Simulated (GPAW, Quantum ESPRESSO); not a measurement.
# TiSe2 (P-3m1): the Ti L₃ absorption edge

What does one-electron theory with a core hole give for the Ti L₃ edge of TiSe2 (P-3m1)?

Main program and level: GPAW 26.7.0; X-ray absorption from dipole matrix elements to empty bands, plane-wave PAW PBE.

Report form: the programs' logs are mostly left out.

### Step 1. The starting structure

The structure is trigonal, space group P-3m1 (No. 164). Conventional cell: a = 3.536 Å, b = 3.536 Å, c = 6.004 Å, α = 90.00°, β = 90.00°, γ = 120.00°. Se has 3 Ti at 2.55 Å nearest. Nearest to Ti lie 6 Se at 2.55 Å. Farther neighbours and most contacts between anions are not listed.

Structure file:

```
Se Ti
1.0
     3.53600    0.00000    0.00000
    -1.76800    3.06227    0.00000
     0.00000    0.00000    6.00400
Se Ti
2 1
Direct
  0.66667 0.33333 0.74480
  0.33333 0.66667 0.25520
  0.00000 0.00000 0.00000
```

### Step 2. Ground state of the crystal

A plain self-consistent run shows whether there is a gap, which decides the set-up of the core-hole run.

Contents of scf.py:

```python
import numpy as np
from ase import Atoms
from ase.parallel import parprint, paropen
from gpaw import GPAW, PW, FermiDirac, Mixer, MixerDif, setup_paths
from gpaw.test import gen
setup_paths.insert(0, '.')
gen('Ti', name='nch2p', xcname='PBE', corehole=(2, 1, 0), write_xml=True)
from gpaw.mpi import world
world.barrier()

atoms = Atoms('Se2Ti',
    cell=[[3.536, 0, 0],
     [-1.768, 3.06226583, 0],
     [0, 0, 6.004]],
    scaled_positions=[[0.66666667, 0.33333333, 0.7448],
     [0.33333333, 0.66666667, 0.2552],
     [0, 0, 0]],
    pbc=True)
atoms.calc = calc = GPAW(legacy_gpaw=True, mode=PW(500, force_complex_dtype=True), xc='PBE', setups={2: 'nch2p'},
    kpts={'size': (8, 8, 4), 'gamma': True}, occupations=FermiDirac(0.05),
    charge=0, mixer=Mixer(0.1, 5, 50), maxiter=150,
    convergence={'density': 0.0001, 'eigenstates': 1e-6}, txt='scf.txt')
energy = atoms.get_potential_energy() + calc.get_reference_energy()
ef = calc.get_fermi_level()
out = dict(energy=energy, fermi=ef, forces=atoms.get_forces().tolist())
parprint(f'all-electron energy {energy:.4f} eV, Fermi level {ef:.4f} eV')
ev = np.array([[calc.get_eigenvalues(k, s) for k in range(len(calc.get_ibz_k_points()))] for s in range(calc.get_number_of_spins())])
out['homo'], out['lumo'], out['counts'] = ev[ev < ef].max(), ev[ev > ef].min(), sorted(set((ev < ef).sum((0, 2)).tolist()))
out['filled'] = (ev[:, 0] < ef).sum(1).tolist()
import json
with paropen('out.json', 'w') as f:
    json.dump(out, f)
```

Started as:

```console
OMP_NUM_THREADS=1 mpirun -n 4 gpaw python scf.py
```

The mesh shows no gap, so the system is treated as a metal and the core electron is put at the Fermi level (neutral cell).

### Step 3. Spectrum without a core hole, Ti atom 3

Without a hole the spectrum is the empty density of states of the right symmetry on the absorber, weighted by matrix elements. It needs only the small cell and serves as the baseline. The data set with a hole of occupation 0 only carries the core orbital.

The absorber has 6 Se at 2.55 Å (octahedral, site symmetry -3m).

Contents of xas.py:

```python
import numpy as np
from ase import Atoms
from ase.parallel import parprint, paropen
from gpaw import GPAW, PW, FermiDirac, Mixer, MixerDif, setup_paths
from gpaw.test import gen
setup_paths.insert(0, '.')
gen('Ti', name='nch2p', xcname='PBE', corehole=(2, 1, 0), write_xml=True)
from gpaw.mpi import world
world.barrier()

atoms = Atoms('Se2Ti',
    cell=[[3.536, 0, 0],
     [-1.768, 3.06226583, 0],
     [0, 0, 6.004]],
    scaled_positions=[[0.66666667, 0.33333333, 0.7448],
     [0.33333333, 0.66666667, 0.2552],
     [0, 0, 0]],
    pbc=True)
atoms.calc = calc = GPAW(legacy_gpaw=True, mode=PW(500, force_complex_dtype=True), xc='PBE', setups={2: 'nch2p'},
    kpts={'size': (11, 11, 6), 'gamma': True}, occupations=FermiDirac(0.1),
    charge=0, mixer=Mixer(0.1, 5, 50), maxiter=150,
    convergence={'density': 0.0001, 'eigenstates': 1e-6}, txt='scf.txt')
energy = atoms.get_potential_energy() + calc.get_reference_energy()
ef = calc.get_fermi_level()
out = dict(energy=energy, fermi=ef, forces=atoms.get_forces().tolist())
parprint(f'all-electron energy {energy:.4f} eV, Fermi level {ef:.4f} eV')
ev = np.array([[calc.get_eigenvalues(k, s) for k in range(len(calc.get_ibz_k_points()))] for s in range(calc.get_number_of_spins())])
out['homo'], out['lumo'], out['counts'] = ev[ev < ef].max(), ev[ev > ef].min(), sorted(set((ev < ef).sum((0, 2)).tolist()))
out['filled'] = (ev[:, 0] < ef).sum(1).tolist()

from ase.units import Ha
from gpaw.xas import dipole_matrix_elements
nb = int(calc.get_number_of_electrons() / 2) + 47
top, nb = nb, nb + 8 + nb // 12
nscf = calc.fixed_density(kpts={'size': (10, 10, 5), 'gamma': True}, nbands=nb,
    convergence={'bands': top, 'eigenstates': 5e-3}, maxiter=60, txt='nscf.txt')
cell = atoms.cell.array
ops = [cell.T @ U.T @ np.linalg.inv(cell.T) for U in nscf.wfs.kd.symmetry.op_scc]
E = np.arange(-25, 34, 0.1)
fwhm = np.interp(E, [4, 25], [0.9, 3.5])
Y, X, zero, highest = 0, 0, 1e9, 1e9
for spin in range(nscf.get_number_of_spins()):
    wfs = nscf.wfs
    mine = wfs.bd.get_slice()  # this rank's bands
    A = dipole_matrix_elements(wfs.setups[2])
    eps = np.zeros((wfs.kd.nibzkpts, nb))
    d = np.zeros((3, A.shape[1], wfs.kd.nibzkpts, nb), complex)
    for kpt in wfs.kpt_u:
        if kpt.s == spin and 2 in kpt.P_ani:
            eps[kpt.k, mine] = kpt.eps_n * Ha
            d[:, :, kpt.k, mine] = (kpt.weight * wfs.nspins / 2) ** 0.5 * np.inner(A, kpt.P_ani[2])
    world.sum(eps)
    world.sum(d)
    T = np.einsum('amkn,bmkn->abkn', d, d.conj()).real
    T = sum(np.einsum('ai,ijkn,bj->abkn', R, T, R) for R in ops) / len(ops)
    empty = eps > ef
    zero, highest = min(zero, eps[empty].min()), min(highest, eps[:, top - 1].min())
    lines = [(eps, T, empty)] if spin == 0 else lines + [(eps, T, empty)]
for eps, T, empty in lines:
    f = np.einsum('aakn->akn', T).reshape(3, -1)
    x = eps.ravel() - zero
    w = np.interp(x, E, fwhm) / 2.35482
    g = np.exp(-0.5 * ((E[:, None] - x) / w) ** 2) / (w * (2 * np.pi) ** 0.5)
    Y = Y + (f * empty.ravel()) @ g.T
    X = X + (f * ~empty.ravel()) @ g.T
out.update(E=E.round(2).tolist(), xas=Y.tolist(), xes=X.tolist(), zero=zero, valid=highest - zero, nk=len(eps), nb=nb)
for i in range(0, len(E), 10):
    parprint(f'{E[i]:7.2f}', *(f'{v:10.3e}' for v in Y[:, i]))
import json
with paropen('out.json', 'w') as f:
    json.dump(out, f)
```

Started as:

```console
OMP_NUM_THREADS=1 mpirun -n 4 gpaw python xas.py
```

The Ti L₃ spectrum, Ti atom 3, no core hole (energy from the lowest empty level; intensity scaled to a mean of 1 over the first 20 eV; polarised curves are means over the symmetry-equivalent atoms):

| E (eV) | isotropic | ε ⊥ c | ε ∥ c |
| --- | --- | --- | --- |
| -2.0 | 0.00 | 0.00 | 0.00 |
| -1.0 | 0.01 | 0.01 | 0.01 |
| 0.0 | 1.14 | 1.03 | 1.35 |
| 1.0 | 4.71 | 5.09 | 3.94 |
| 2.0 | 3.30 | 3.22 | 3.48 |
| 3.0 | 4.06 | 3.81 | 4.56 |
| 4.0 | 1.06 | 1.02 | 1.14 |
| 5.0 | 0.02 | 0.02 | 0.02 |
| 6.0 | 0.14 | 0.15 | 0.11 |
| 7.0 | 0.33 | 0.36 | 0.28 |
| 8.0 | 0.48 | 0.52 | 0.42 |
| 9.0 | 0.64 | 0.67 | 0.58 |
| 10.0 | 0.50 | 0.48 | 0.54 |
| 11.0 | 0.45 | 0.43 | 0.49 |
| 12.0 | 0.44 | 0.43 | 0.45 |
| 13.0 | 0.35 | 0.36 | 0.33 |
| 14.0 | 0.30 | 0.31 | 0.27 |
| 15.0 | 0.31 | 0.31 | 0.31 |
| 16.0 | 0.35 | 0.34 | 0.37 |
| 17.0 | 0.37 | 0.37 | 0.38 |
| 18.0 | 0.36 | 0.37 | 0.36 |
| 19.0 | 0.36 | 0.37 | 0.35 |
| 20.0 | 0.37 | 0.37 | 0.37 |
| 21.0 | 0.36 | 0.35 | 0.36 |
| 22.0 | 0.33 | 0.33 | 0.34 |
| 23.0 | 0.32 | 0.32 | 0.33 |
| 24.0 | 0.32 | 0.32 | 0.33 |
| 25.0 | 0.33 | 0.33 | 0.33 |
| 26.0 | 0.34 | 0.34 | 0.34 |
| 27.0 | 0.35 | 0.34 | 0.35 |
| 28.0 | 0.35 | 0.34 | 0.35 |
| 29.0 | 0.35 | 0.35 | 0.35 |
| 30.0 | 0.35 | 0.35 | 0.34 |
| 31.0 | 0.35 | 0.36 | 0.34 |
| 32.0 | 0.36 | 0.37 | 0.33 |

Main maxima below 30 eV (height): 1.4 eV (6.19), 3.1 eV (4.11) and 9.0 eV (0.64). At an L edge the dipole rule selects empty d (and weakly s) states on the absorber, and the strong line at the onset measures the empty part of its d band. 2p–3d multiplets, which reshape such L edges, aren't in a one-electron spectrum.

The same matrix elements for filled bands give the Ti L₃ emission of Ti atom 3 (ground-state approximation; energy from the lowest empty level, largest value 1):

| E (eV) | emission |
| --- | --- |
| -24.00 | 0.00 |
| -23.25 | 0.00 |
| -22.50 | 0.00 |
| -21.75 | 0.00 |
| -21.00 | 0.00 |
| -20.25 | 0.00 |
| -19.50 | 0.00 |
| -18.75 | 0.00 |
| -18.00 | 0.00 |
| -17.25 | 0.00 |
| -16.50 | 0.00 |
| -15.75 | 0.00 |
| -15.00 | 0.00 |
| -14.25 | 0.00 |
| -13.50 | 0.01 |
| -12.75 | 0.02 |
| -12.00 | 0.02 |
| -11.25 | 0.00 |
| -10.50 | 0.00 |
| -9.75 | 0.00 |
| -9.00 | 0.00 |
| -8.25 | 0.00 |
| -7.50 | 0.00 |
| -6.75 | 0.00 |
| -6.00 | 0.00 |
| -5.25 | 0.05 |
| -4.50 | 0.18 |
| -3.75 | 0.21 |
| -3.00 | 0.56 |
| -2.25 | 0.95 |
| -1.50 | 0.42 |
| -0.75 | 0.25 |
| 0.00 | 0.11 |
| 0.75 | 0.01 |
| 1.50 | 0.00 |
| 2.25 | 0.00 |
| 3.00 | 0.00 |

Emission maxima: -2.4 eV (1.00).

### Step 4. Reference energy of the supercell

The photon energy needs a difference of total energies, so the cell and mesh of the coming hole run are first run without a hole.

scf.py, as its differences from that of step 2:

```diff
@@ -10,12 +10,18 @@
 
-atoms = Atoms('Se2Ti',
-    cell=[[3.536, 0, 0],
-     [-1.768, 3.06226583, 0],
-     [0, 0, 6.004]],
-    scaled_positions=[[0.66666667, 0.33333333, 0.7448],
-     [0.33333333, 0.66666667, 0.2552],
-     [0, 0, 0]],
+atoms = Atoms('Se6Ti3',
+    cell=[[0, 0, -6.004],
+     [5.304, -3.06226583, 0],
+     [-5.304, -3.06226583, 0]],
+    scaled_positions=[[0.2552, 0, 0.66666667],
+     [0.2552, 0.66666667, 0],
+     [0.2552, 0.33333333, 0.33333333],
+     [0.7448, 0.66666667, 0.66666667],
+     [0.7448, 0.33333333, 0],
+     [0.7448, 0, 0.33333333],
+     [0, 0, 0],
+     [0, 0.66666667, 0.33333333],
+     [0, 0.33333333, 0.66666667]],
     pbc=True)
-atoms.calc = calc = GPAW(legacy_gpaw=True, mode=PW(500, force_complex_dtype=True), xc='PBE', setups={2: 'nch2p'},
-    kpts={'size': (8, 8, 4), 'gamma': True}, occupations=FermiDirac(0.05),
+atoms.calc = calc = GPAW(legacy_gpaw=True, mode=PW(500, force_complex_dtype=True), xc='PBE', setups={6: 'nch2p'},
+    kpts={'size': (4, 5, 5), 'gamma': True}, occupations=FermiDirac(0.1),
     charge=0, mixer=Mixer(0.1, 5, 50), maxiter=150,
```

Started as:

```console
OMP_NUM_THREADS=1 mpirun -n 4 gpaw python scf.py
```

Reference energy: -466344.153 eV with the cores included.

### Step 5. Spectrum with XCH, Ti atom 3

The holes are 6.0 Å apart. In GPAW the data set carries the hole's charge, so charge=0 means a charged cell and charge=-1 a neutral one. The excited electron is kept in the cell, where it fills the lowest empty states and screens the hole. After the field has converged, empty bands are computed with the density fixed and the dipole matrix elements are summed.

xas.py, as its differences from that of step 3:

```diff
@@ -6,3 +6,3 @@
 setup_paths.insert(0, '.')
-gen('Ti', name='nch2p', xcname='PBE', corehole=(2, 1, 0), write_xml=True)
+gen('Ti', name='fch2p', xcname='PBE', corehole=(2, 1, 1), write_xml=True)
 from gpaw.mpi import world
@@ -10,13 +10,19 @@
 
-atoms = Atoms('Se2Ti',
-    cell=[[3.536, 0, 0],
-     [-1.768, 3.06226583, 0],
-     [0, 0, 6.004]],
-    scaled_positions=[[0.66666667, 0.33333333, 0.7448],
-     [0.33333333, 0.66666667, 0.2552],
-     [0, 0, 0]],
+atoms = Atoms('Se6Ti3',
+    cell=[[0, 0, -6.004],
+     [5.304, -3.06226583, 0],
+     [-5.304, -3.06226583, 0]],
+    scaled_positions=[[0.2552, 0, 0.66666667],
+     [0.2552, 0.66666667, 0],
+     [0.2552, 0.33333333, 0.33333333],
+     [0.7448, 0.66666667, 0.66666667],
+     [0.7448, 0.33333333, 0],
+     [0.7448, 0, 0.33333333],
+     [0, 0, 0],
+     [0, 0.66666667, 0.33333333],
+     [0, 0.33333333, 0.66666667]],
     pbc=True)
-atoms.calc = calc = GPAW(legacy_gpaw=True, mode=PW(500, force_complex_dtype=True), xc='PBE', setups={2: 'nch2p'},
-    kpts={'size': (11, 11, 6), 'gamma': True}, occupations=FermiDirac(0.1),
-    charge=0, mixer=Mixer(0.1, 5, 50), maxiter=150,
+atoms.calc = calc = GPAW(legacy_gpaw=True, mode=PW(500, force_complex_dtype=True), xc='PBE', setups={6: 'fch2p'},
+    kpts={'size': (4, 5, 5), 'gamma': True}, occupations=FermiDirac(0.1),
+    charge=-1, mixer=Mixer(0.1, 5, 50), maxiter=150,
     convergence={'density': 0.0001, 'eigenstates': 1e-6}, txt='scf.txt')
@@ -32,5 +38,5 @@
 from gpaw.xas import dipole_matrix_elements
-nb = int(calc.get_number_of_electrons() / 2) + 47
+nb = int(calc.get_number_of_electrons() / 2) + 134
 top, nb = nb, nb + 8 + nb // 12
-nscf = calc.fixed_density(kpts={'size': (10, 10, 5), 'gamma': True}, nbands=nb,
+nscf = calc.fixed_density(kpts={'size': (5, 6, 6), 'gamma': True}, nbands=nb,
     convergence={'bands': top, 'eigenstates': 5e-3}, maxiter=60, txt='nscf.txt')
@@ -38,3 +44,3 @@
 ops = [cell.T @ U.T @ np.linalg.inv(cell.T) for U in nscf.wfs.kd.symmetry.op_scc]
-E = np.arange(-25, 34, 0.1)
+E = np.arange(-6, 34, 0.1)
 fwhm = np.interp(E, [4, 25], [0.9, 3.5])
@@ -44,3 +50,3 @@
     mine = wfs.bd.get_slice()  # this rank's bands
-    A = dipole_matrix_elements(wfs.setups[2])
+    A = dipole_matrix_elements(wfs.setups[6])
     eps = np.zeros((wfs.kd.nibzkpts, nb))
@@ -48,5 +54,5 @@
     for kpt in wfs.kpt_u:
-        if kpt.s == spin and 2 in kpt.P_ani:
+        if kpt.s == spin and 6 in kpt.P_ani:
             eps[kpt.k, mine] = kpt.eps_n * Ha
-            d[:, :, kpt.k, mine] = (kpt.weight * wfs.nspins / 2) ** 0.5 * np.inner(A, kpt.P_ani[2])
+            d[:, :, kpt.k, mine] = (kpt.weight * wfs.nspins / 2) ** 0.5 * np.inner(A, kpt.P_ani[6])
     world.sum(eps)
```

Started as:

```console
OMP_NUM_THREADS=1 mpirun -n 4 gpaw python xas.py
```

The Ti L₃ spectrum, Ti atom 3, excited-electron core hole (neutral cell) (energy from the lowest empty level; intensity scaled to a mean of 1 over the first 20 eV; polarised curves are means over the symmetry-equivalent atoms):

| E (eV) | isotropic | ε ⊥ c | ε ∥ c |
| --- | --- | --- | --- |
| -2.0 | 0.00 | 0.00 | 0.00 |
| -1.5 | 0.00 | 0.00 | 0.00 |
| -1.0 | 0.06 | 0.05 | 0.06 |
| -0.5 | 1.13 | 1.06 | 1.28 |
| 0.0 | 5.16 | 4.96 | 5.56 |
| 0.5 | 6.74 | 7.11 | 5.99 |
| 1.0 | 5.02 | 5.69 | 3.66 |
| 1.5 | 3.78 | 3.75 | 3.85 |
| 2.0 | 4.24 | 3.82 | 5.08 |
| 2.5 | 4.17 | 3.82 | 4.86 |
| 3.0 | 1.97 | 1.87 | 2.15 |
| 3.5 | 0.63 | 0.62 | 0.64 |
| 4.0 | 0.16 | 0.15 | 0.16 |
| 4.5 | 0.02 | 0.02 | 0.02 |
| 5.0 | 0.01 | 0.01 | 0.01 |
| 5.5 | 0.05 | 0.06 | 0.04 |
| 6.0 | 0.12 | 0.14 | 0.09 |
| 6.5 | 0.22 | 0.24 | 0.17 |
| 7.0 | 0.32 | 0.35 | 0.26 |
| 7.5 | 0.40 | 0.43 | 0.34 |
| 8.0 | 0.48 | 0.51 | 0.41 |
| 8.5 | 0.56 | 0.60 | 0.49 |
| 9.0 | 0.60 | 0.63 | 0.55 |
| 9.5 | 0.54 | 0.54 | 0.55 |
| 10.0 | 0.46 | 0.44 | 0.51 |
| 10.5 | 0.42 | 0.39 | 0.48 |
| 11.0 | 0.42 | 0.40 | 0.45 |
| 11.5 | 0.42 | 0.41 | 0.44 |
| 12.0 | 0.40 | 0.40 | 0.41 |
| 12.5 | 0.36 | 0.37 | 0.36 |
| 13.0 | 0.32 | 0.33 | 0.31 |
| 13.5 | 0.30 | 0.31 | 0.27 |
| 14.0 | 0.28 | 0.30 | 0.26 |
| 14.5 | 0.29 | 0.29 | 0.27 |
| 15.0 | 0.30 | 0.30 | 0.30 |
| 15.5 | 0.32 | 0.32 | 0.33 |
| 16.0 | 0.35 | 0.34 | 0.36 |
| 16.5 | 0.36 | 0.36 | 0.38 |
| 17.0 | 0.37 | 0.37 | 0.38 |
| 17.5 | 0.37 | 0.37 | 0.38 |
| 18.0 | 0.37 | 0.37 | 0.36 |
| 18.5 | 0.36 | 0.36 | 0.36 |
| 19.0 | 0.36 | 0.37 | 0.35 |
| 19.5 | 0.36 | 0.37 | 0.36 |
| 20.0 | 0.37 | 0.37 | 0.37 |
| 20.5 | 0.36 | 0.36 | 0.37 |
| 21.0 | 0.36 | 0.35 | 0.36 |
| 21.5 | 0.35 | 0.34 | 0.36 |
| 22.0 | 0.34 | 0.33 | 0.35 |
| 22.5 | 0.33 | 0.32 | 0.34 |
| 23.0 | 0.33 | 0.32 | 0.33 |
| 23.5 | 0.33 | 0.33 | 0.33 |
| 24.0 | 0.33 | 0.33 | 0.33 |
| 24.5 | 0.34 | 0.34 | 0.34 |
| 25.0 | 0.34 | 0.34 | 0.34 |
| 25.5 | 0.35 | 0.35 | 0.35 |
| 26.0 | 0.35 | 0.35 | 0.35 |
| 26.5 | 0.35 | 0.35 | 0.36 |
| 27.0 | 0.35 | 0.35 | 0.36 |
| 27.5 | 0.35 | 0.35 | 0.36 |
| 28.0 | 0.35 | 0.35 | 0.36 |
| 28.5 | 0.36 | 0.36 | 0.36 |
| 29.0 | 0.36 | 0.36 | 0.35 |
| 29.5 | 0.36 | 0.36 | 0.35 |
| 30.0 | 0.36 | 0.36 | 0.35 |
| 30.5 | 0.36 | 0.37 | 0.35 |
| 31.0 | 0.36 | 0.37 | 0.35 |
| 31.5 | 0.37 | 0.38 | 0.34 |
| 32.0 | 0.37 | 0.38 | 0.34 |

Main maxima below 30 eV (height): 0.4 eV (6.88), 2.3 eV (4.56) and 8.9 eV (0.60). 

The total-energy difference is 456.54 eV. Two terms are added: -1.50 eV, since the hole is spin-paired here and a spin-polarised one costs that much less in the free atom (computed apart); −2.13 eV, a third of the tabulated L₂–L₃ splitting, since the scalar-relativistic hole is their mean. The photon energy is then 452.91 eV. The tabulated edge of the element is 453.8 eV. The functional leaves an error of a few eV in such absolute values.

### Step 6. What the core hole does

Both curves are counted from their own zero, so only the shift of weight within the empty states shows.

| E (eV) | no hole | XCH |
| --- | --- | --- |
| -2.0 | 0.00 | 0.00 |
| -1.0 | 0.01 | 0.06 |
| 0.0 | 1.14 | 5.16 |
| 1.0 | 4.71 | 5.02 |
| 2.0 | 3.30 | 4.24 |
| 3.0 | 4.06 | 1.97 |
| 4.0 | 1.06 | 0.16 |
| 5.0 | 0.02 | 0.01 |
| 6.0 | 0.14 | 0.12 |
| 7.0 | 0.33 | 0.32 |
| 8.0 | 0.48 | 0.48 |
| 9.0 | 0.64 | 0.60 |
| 10.0 | 0.50 | 0.46 |
| 11.0 | 0.45 | 0.42 |
| 12.0 | 0.44 | 0.40 |
| 13.0 | 0.35 | 0.32 |
| 14.0 | 0.30 | 0.28 |
| 15.0 | 0.31 | 0.30 |
| 16.0 | 0.35 | 0.35 |
| 17.0 | 0.37 | 0.37 |
| 18.0 | 0.36 | 0.37 |
| 19.0 | 0.36 | 0.36 |
| 20.0 | 0.37 | 0.37 |
| 21.0 | 0.36 | 0.36 |
| 22.0 | 0.33 | 0.34 |
| 23.0 | 0.32 | 0.33 |
| 24.0 | 0.32 | 0.33 |
| 25.0 | 0.33 | 0.34 |
| 26.0 | 0.34 | 0.35 |
| 27.0 | 0.35 | 0.35 |
| 28.0 | 0.35 | 0.35 |
| 29.0 | 0.35 | 0.36 |
| 30.0 | 0.35 | 0.36 |
| 31.0 | 0.35 | 0.36 |
| 32.0 | 0.36 | 0.37 |

With each curve scaled to its own mean, the area from −2 to 6 eV with the hole is 16.6 against 14.8, and the centre of weight from −1 to 20 eV moves by -0.8 eV; the shape changes all the same, by 66 % r.m.s.

### Step 7. Runs not followed above

These runs aren't followed: redraws of a spectrum that repeat one shown, runs with a planted fault or a state judged unsound, or a program's part that gave no sound spectrum.

| program | step | status | elapsed |
| --- | --- | --- | --- |
| Quantum ESPRESSO | ground state | converged | 9.2 s |
| Quantum ESPRESSO | no core hole | converged | 5.4 min |
| Quantum ESPRESSO | no core hole, redrawn | converged | 40 s |
| Quantum ESPRESSO | supercell ground state | converged | 32 s |
| Quantum ESPRESSO | core-hole potential | converged | 0.77 s |
| Quantum ESPRESSO | supercell with XCH | converged | 55 s |
| Quantum ESPRESSO | spectrum with XCH | converged | 10 min |
| Quantum ESPRESSO | spectrum with XCH, redrawn | converged | 16 s |
| Quantum ESPRESSO | supercell with XCH | converged | 60 s |
| Quantum ESPRESSO | edge energy | converged | 0 s |

### Step 8. What came out

* absorber and edge: Ti L₃, atom 3 of the ground-state input (counted from 1)
* surroundings: 6 Se at 2.55 Å (octahedral, site symmetry -3m)
* highest intensity below 24 eV: 0.4 eV above the zero, height 6.88
* photon energy of the zero, with the added terms: 452.9 eV (raw 456.5 eV; uncertain by a few eV)

**Reading.** The Ti L₃ edge of atom 3, with 6 Se at 2.55 Å (octahedral, site symmetry -3m), has its highest intensity of the first 24 eV at 0.4 eV above the zero, near 453 eV in photon energy (uncertain by a few eV), 6.9 times the mean level of the first 20 eV (Gaussian full width 0.9 eV up to 4 eV, rising linearly to 3.5 eV at 25 eV). With each curve scaled to its own mean, the area from −2 to 6 eV with the hole is 16.6 against 14.8, and the centre of weight from −1 to 20 eV moves by -0.8 eV; the shape changes all the same, by 66 % r.m.s. At the Ti L₃ edge of atom 3 polarisation matters most near 0.9 eV, where the curves differ by 2.2 on this scale. The same cell was also set up in Quantum ESPRESSO; that part failed, was judged unsound or used a data set known to give false states; its runs are listed without their results. 1 further run of this session is left out of this account as redundant. One-electron theory leaves out the 2p–3d multiplets that shape measured L edges of 3d elements, and the L₂ edge isn't added. The unit cell's mesh shows no gap over 0.35 eV. That is right for a metallic compound; for a small-gap or correlated insulator it would be the fault of the functional or of the assumed magnetic order, and the hole would be screened too well. The holes are only 6.0 Å apart, so the shape is probably not converged with cell size; no larger cell was run here. The structure is a published determination, not relaxed.

[Logs are printed without paths, hosts, clocks, repeated set-up lines and the standing remarks that a program may print on its own settings, such as how far it seeks lower states.]

[Hosts, paths, dates, database ids (printed as entryN), source tags and the programs' standing remarks are cut or masked in the printed files.]

[Lists of maxima count a maximum above −3 eV only where it reaches 4 % of the highest in the window and stands out from its surroundings by 2 % of it (1.5 % where it reaches 55 %); shoulders and weaker maxima are passed over, and of the rest the first, up to two pre-edge ones and the few strongest are named.]

[This study's Quantum ESPRESSO runs used version 7.5.]
